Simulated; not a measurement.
# Rb_Al (0) in a 72-atom cell of AlN (P6_3mc), part 2 of 2

Aim: the structure, spin and electronic states of Rb_Al in AlN (P6_3mc) with charge 0. The model is a cell of 72 host atoms with 1 Al taken out and 1 Rb put in.

Plane-wave PAW DFT, r2SCAN; relaxation and single points of a defect supercell.

So far: The starting structure; Relaxing the atoms, r2SCAN.

## (2) Relaxing the atoms, r2SCAN (continued)

Level of this step: plane-wave PAW DFT, r2SCAN; relaxation of all atoms of a defect supercell; PAW set soft_1.

Relaxation path:

| step | energy less that of the first step (eV) | largest force component (eV/Å) |
| --- | --- | --- |
| 1 | 0.0000 | 9.5666 |
| 2 | -6.0779 | 4.7246 |
| 3 | -9.0573 | 1.6537 |
| 4 | -9.6211 | 0.5715 |
| 5 | -9.6597 | 0.3493 |
| 6 | -9.6950 | 0.2851 |
| 7 | -9.7234 | 0.1123 |
| 8 | -9.6756 | 0.7683 |
| 9 | -9.7311 | 0.2561 |
| 10 | -9.7415 | 0.1224 |
| 11 | -9.7457 | 0.0196 |
| 12 | -9.7457 | 0.0196 |

Relaxation step 8 was tried and not accepted.

The atoms that moved most (Å, from the sites as typed, ahead of the random displacement, the mean shift of all atoms taken out):

| atom | dx | dy | dz | length |
| --- | --- | --- | --- | --- |
| N35 | 0.488 | -0.274 | -0.191 | 0.592 |
| N40 | -0.010 | 0.007 | 0.521 | 0.521 |
| N11 | -0.368 | -0.170 | -0.154 | 0.433 |
| N43 | -0.031 | 0.371 | -0.147 | 0.400 |
| Rb34 | 0.150 | -0.123 | -0.073 | 0.207 |
| Al33 | 0.070 | -0.038 | -0.146 | 0.166 |
| N15 | -0.068 | -0.027 | 0.093 | 0.119 |
| Al37 | 0.012 | -0.004 | 0.118 | 0.119 |

The largest force component ends at 0.0196 eV/Å, within the tolerance of 0.02 eV/Å. The energy fell by 9.75 eV, counted from the randomly displaced start.

Neighbours of Rb34 at the end:

| atom | distance (Å) |
| --- | --- |
| N35 | 2.275 |
| N11 | 2.373 |
| N43 | 2.389 |
| N40 | 2.502 |
| N36 | 2.988 |
| Al26 | 3.021 |
| Al58 | 3.054 |
| Al33 | 3.064 |

## (3) Levels and charges at this geometry

Defect states can disperse in a cell of this size, so the energy is taken again at a 2×2×2 shifted mesh, on the relaxed structure. This run also reports how far each state near the gap is spread.

The sampling is now a 2×2×2 shifted mesh.

The input, q0.point/input.yaml:

```yaml
crystal:
  checkpoint: "../q0.relax.run"
  host: checkpoint
basis:
  ecutwfc: 500
  xc_grid: 2
hamiltonian:
  xc: r2scan
  pseudopotentials: { kind: paw, paw: { folder: soft_1 } }
kpoints:
  mp_grid: { grid: [2, 2, 2], shift: [0.5, 0.5, 0.5] }
scf:
  occupations: { method: fermi_dirac, width: 0.01 }
  max_iter: 60
output:
  forces: true
  eigenvalues: true
  charged_corrections:
    epsilon: [4.49, 4.49, 4.72]
    static_epsilon: [8.15, 8.15, 9.65]
    defect_position: [0.444444, 0.555556, 0.499602]
  eigenstates: { localisation: true }
  populations: true
  band_densities: [{ bands: [v1, v1] }, { bands: [c1, c1] }]
  write_density: true
  write_potential: true
  volumetric_format: npy
checkpoint:
  read: "../q0.relax.run"
  write: "../q0.point.run"
  compress: false
  write_wavefunctions: false
  write_every: 100000
```

Command:

```sh
$ dft run input.yaml --threads 4 --pin off --max-ram 15073MiB --backend cpu --events-out ev --progress --plain --runs-dir out
```

Numbers of over 12 decimals in the logs are rounded to 6 here.

Output:

```text
[...]
crystal.checkpoint: the structure is that of <dir>, a `relax` run, at its step 12: its result, under r2scan at a charge of 0 e; 72 atoms read, 0 with a starting moment; crystal.structure_sha256 for this input is
[...]
Crystal: 72 atoms, lattice volume = 748.907 Å³
Basis set: ecut = 500 eV, 18913 PW (Γ), exchange–correlation on 144×144×150 points (8 copies of the dense FFT grid, shifted against one another)
Bands: 219, of which v1, the nominal top of the filled ones, is band 147 counted from 1 (146 counted from 0)
Symmetry: 1 space group operations
[...]
k-points: 4 of 8 (time reversal used)
[...]
SCF iter  16: F=-36151.526379 eV  HF=-36151.526379 eV  |F-HF|=2.90e-9  |Δ(HF+E_count)|=   7.66e-9  Δρ=6.20e-7  dr2=3.89e-9  dr2_τ=1.91e-10  ethr=3.40e-11  ⟨swp⟩=15.0  Hψ=6604  notcnv=0
SCF 1 converged in 16 iterations: F = -36151.526379 eV  dr2 = 3.89e-9
[...]
SCF converged after 16 iterations
Free energy (F): -36151.526379 eV
[...]
Internal energy: -36151.516913 eV  (E = F + TS)
E sigma→0 (E₀):  -36151.521646 eV
Entropy (-TS):   -0.009466 eV (-0.131 meV/atom)
Fermi energy:    7.963201 eV
[...]
--- Forces (eV/Å), atoms counted from 1 ---
  atom   1  Al     0.01421342    -0.02260262    -0.01847090
  atom   2  Al    -0.07409047     0.01405402    -0.06206943
  [... 7 atoms left out ...]
  atom  10  Al    -0.02910748    -0.00475210    -0.05173014
  atom  11  N      0.06327505    -0.00099813    -0.06849200
  [... 22 atoms left out ...]
  atom  34  Rb    -0.20559916     0.00862025     0.34696335
  atom  35  N      0.12724798    -0.02457967    -0.16035499
  atom  36  N     -0.03611937     0.02014938    -0.02097353
  [... 3 atoms left out ...]
  atom  40  N     -0.04539310     0.00694324     0.09779833
  [... 1 atom left out ...]
  atom  42  Al    -0.01380203    -0.01751480    -0.03654526
  atom  43  N      0.07951213    -0.00628340    -0.11434886
  [... 22 atoms left out ...]
  atom  66  Al    -0.07253633     0.05768482    -0.08172353
  [... 6 atoms left out ...]
  max |Σ_I F_I| component: 2.77e-2 eV/Å
--- Band table (eV) ---
[...]
[... further k-points left out ...]
--- Löwdin populations: 72 sites ---
  site symbol       q [e]
     0     Al      1.8580
     1     Al      1.8932
  [... 7 atoms left out ...]
     9     Al      1.8857
    10      N      6.0032
  [... 22 atoms left out ...]
    33     Rb      7.8548
    34      N      5.9058
    35      N      6.0417
  [... 3 atoms left out ...]
    39      N      6.1167
  [... 1 atom left out ...]
    41     Al      1.8861
    42      N      6.0283
  [... 22 atoms left out ...]
    65     Al      1.8908
  [... 6 atoms left out ...]
  spilling = 0.008609 (of n_electrons = 294.000000)
--- Band densities, each state counted as filled ---
  window                                       electrons  max residual (eV)  cut levels
  bands: [v1, v1]                               2.000000             3.5e-9           0
  bands: [c1, c1]                               2.000000             7.0e-6           0
```

Run time: 1.8 min. Hardware: 4 threads of Arm Neoverse V1, shared host; peak memory 4 GiB; 6.9 min of CPU time.

The column dr2 measures how far the density is from self-consistency, as an energy; F and HF (Harris–Foulkes) agree once it is small.

Under r2SCAN at a 2×2×2 shifted mesh the largest force component on this structure is 0.35 eV/Å, so it isn't at rest in these settings.

States next to the filling edge at the first k-point, on the run's own zero (eigenstates.tsv). The participation number counts the atoms that a state is spread over, of 72; bands count from 0.

| spin | band | energy (eV) | occupation | participation | largest share on | share |
| --- | --- | --- | --- | --- | --- | --- |
| both | 141 | 6.705 | 2.00 | 41.2 | N11 | 0.05 |
| both | 142 | 6.757 | 2.00 | 39.6 | N43 | 0.06 |
| both | 143 | 6.825 | 2.00 | 37.0 | N11 | 0.06 |
| both | 144 | 7.265 | 2.00 | 7.3 | N35 | 0.29 |
| both | 145 | 7.672 | 2.00 | 8.5 | N40 | 0.22 |
| both | 146 | 7.859 | 2.00 | 7.8 | N40 | 0.28 |
| both | 147 | 8.131 | 0.00 | 6.8 | N35 | 0.27 |
| both | 148 | 13.022 | 0.00 | 55.0 | Al18 | 0.04 |
| both | 149 | 13.115 | 0.00 | 62.7 | Al29 | 0.03 |
| both | 150 | 13.219 | 0.00 | 62.8 | Al45 | 0.03 |
| both | 151 | 13.241 | 0.00 | 58.8 | Al5 | 0.03 |

Valence electrons by atom (Löwdin), nearest atoms first, with the excess over far atoms of the same element, which can also hold differences between inequivalent host sites (the log counts sites from 0):

| atom | distance from the centre (Å) | electrons | excess |
| --- | --- | --- | --- |
| Rb34 | 0.21 | 7.855 | - |
| N43 | 2.29 | 6.028 | -0.041 |
| N11 | 2.32 | 6.003 | -0.066 |
| N40 | 2.42 | 6.117 | 0.047 |
| N35 | 2.48 | 5.906 | -0.163 |
| N36 | 3.06 | 6.042 | -0.028 |
| Al66 | 3.13 | 1.891 | 0.034 |
| Al42 | 3.14 | 1.886 | 0.029 |

Valence density in the ac plane at fractional y = 0.556, through the centre, with atoms of Al and N and Rb within 0.45 Å of it. It is the smooth field of the valence electrons, not physical close to the nuclei.

Ten even steps from '0' (0.1 e/Å³) to '9' (3.4 e/Å³), each cell a mean:
```
00000011100000011100000111
00000011000000011000000111
00000000000000000000000000
00000000000110000000000000
00000000012442000000000000
01332100026984100012321000
14885100026984100137962000
14996100002331000038972000
02553100000000000014641000
00111000000111000001110000
00000000002453100000000000
00000000014545300000000000
00000000014555300000000111
00000000002443100000000111
00000000000110000000000000
00000000000000000000000000
00000000000000000000000000
01221000002331000012221000
14885100015884100026873100
15996100016994100027983100
02563100012542000014652000
01111000001110000001210000
00000000000000000000000000
00000000000000000000000000
```
Columns run along a (9.3 Å), rows up along c (10.0 Å). Atoms in or near the plane, at fractional coordinates: Al at (0.11, 0.50), N at (0.11, 0.19), Al at (0.11, 0.00), N at (0.11, 0.69), Rb at (0.45, 0.49), N at (0.45, 0.19), Al at (0.44, 0.99), N at (0.44, 0.74), Al at (0.79, 0.50), N at (0.78, 0.19), Al at (0.78, 0.00), N at (0.78, 0.69).

Electrostatic potential energy in the ac plane at fractional y = 0.556, through the centre, with atoms of Al and N and Rb within 0.45 Å of it. With pseudopotentials it is smooth inside the atoms' cores, unlike the true potential.

Ten even steps from '_' (-41 eV) to '@' (11 eV), each cell a mean:
```
####%%@@####@@@@@@##%%@@@@####@@@@%%##%%@@%%**%%@@@@
@@##****##%%@@@@@@%%**##**##%%@@@@@@%%******%%@@@@@@
@@@@%%%%@@@@@@@@@@@@%%%%%%@@@@@@@@@@@@%%%%%%@@@@@@@@
@@@@@@@@@@@@@@@@@@@@@@@@@@@@@@@@@@@@@@@@@@@@@@@@@@@@
@@@@@@@@@@@@%%%%%%@@%%++**%%@@%%%%%%@@@@@@@@@@%%%%%%
%%@@####%%%%####%%%%--__..**%%####%%@@%%##%%@@%%####
%%**....==%%%%%%%%%%==__..**@@%%%%%%##::__--%%%%##%%
@@++____--@@@@@@@@@@%%**##@@@@@@@@@@##..__::##@@@@@@
@@%%++==##@@@@@@@@@@@@@@@@@@@@@@@@@@@@**==**@@@@@@@@
@@%%####%%@@@@@@@@@@%%%%%%%%@@@@@@@@@@%%####%%@@@@@@
%%**####**%%@@@@@@%%**::..--##@@@@@@##**####**%%@@@@
####@@@@####@@@@@@##..______++%%@@%%**%%@@@@####@@@@
####%%@@####@@@@@@##::______++%%@@@@####@@%%**%%@@@@
@@##****##@@@@@@@@%%**::::==##@@@@@@%%##****##@@@@@@
@@@@%%%%@@@@@@@@@@@@@@%%%%%%@@@@@@@@@@@@%%@@@@@@@@@@
@@@@@@@@@@@@@@@@@@@@@@@@@@@@@@@@@@@@@@@@@@@@@@@@@@@@
@@@@@@@@@@@@%%%%@@@@@@@@@@@@@@@@%%@@@@@@@@@@@@%%%%%%
%%@@%%##@@@@%%##%%@@%%####@@@@%%##%%@@%%##%%@@%%####
%%**::..++%%%%##%%%%==....**%%%%##%%%%==..--##%%##%%
@@++____==@@@@%%@@%%==____++@@@@%%@@##::__..**@@@@@@
@@##====##@@@@@@@@@@##++++%%@@@@@@@@@@**--++%%@@@@@@
@@%%####%%@@@@@@@@@@%%%%%%@@@@@@@@@@@@%%####@@@@@@@@
%%**####**%%@@@@@@%%******##%%@@@@@@##########@@@@@@
####@@@@####@@@@@@####@@@@**%%@@@@%%**%%@@@@**%%@@@@
```
Columns run along a (9.3 Å; values clipped at the 3rd and 97th percentile), rows up along c (10.0 Å). Atoms in or near the plane, at fractional coordinates: Al at (0.11, 0.50), N at (0.11, 0.19), Al at (0.11, 0.00), N at (0.11, 0.69), Rb at (0.45, 0.49), N at (0.45, 0.19), Al at (0.44, 0.99), N at (0.44, 0.74), Al at (0.79, 0.50), N at (0.78, 0.19), Al at (0.78, 0.00), N at (0.78, 0.69).

From the caveats of place-levels on the r2SCAN run of this state at a 2×2×2 shifted mesh, each cut to its opening words:

- charge 0: its alignment with the host at atomic sites is doubtful: the mean over the far sites moves by -0.0703 eV from their farther parts to their nearer, more than [...]
- charge 0: its displacements don't fall off away from the defect: farther atoms stand 0.025 Å off the host's places

## (4) Summary of results

```json
{
 "charge": "0",
 "total moment": "none, the run has no spin polarisation",
 "energy over the lowest state of this charge, uncorrected": "0.65 eV",
 "energy gained in the first finished relaxation of this state as set up": "9.75 eV, from the randomly displaced start",
 "largest displacement from the ideal sites": "0.59 Å",
 "neighbours of Rb34": "N 2.27, N 2.37, N 2.39, N 2.50, N 2.99, Al 3.02, Al 3.05, Al 3.06 Å",
 "move of Rb34 off its site": "0.21 Å",
 "states at the filling edge": "filled in part"
}
```

What this shows: At charge 0 the cell relaxes by 9.75 eV from its start (a figure that depends in part on that start) in its first finished relaxation; after the last one (r2SCAN) atoms stand up to 0.59 Å from the ideal sites. place-levels (r2SCAN) holds charge 0 at 2 μB (lowest) and 0 μB (0.65 eV over the lowest), and puts (+1/0) at 0.72 eV and (0/−1) at 1.53 eV above the valence top, with a gap of 4.88 eV. Another run of this charge, with another spin or start, lies 0.65 eV lower under r2SCAN at a 2×2×2 shifted mesh, so this is not the ground state. The energy fell by 9.746 eV from the randomly displaced start; against the sites as typed, N35 ends farthest off, by 0.59 Å, once the mean shift is taken out. Under r2SCAN at a 2×2×2 shifted mesh, some levels at the filling edge are filled in part, under a smearing of 0.01 eV. What this leaves open: r2SCAN makes the gap too small and tends to spread out bound carriers; force components of up to 0.35 eV/Å remain in a run at the final settings.

[Logs are printed without paths, hosts, clocks, repeated set-up lines and the standing remarks that a program may print on its own settings, such as how far it seeks lower states.]

[Hosts, paths, dates, database ids (printed as entryN), source tags and the programs' standing remarks are cut or masked in the printed files.]

[A defect's name tells the site on which it was built; relaxed atoms can leave that site.]

[For some hosts the program warned that the k-mesh of the response run may be too coarse for force constants and the static dielectric constant; such warnings are not shown here.]
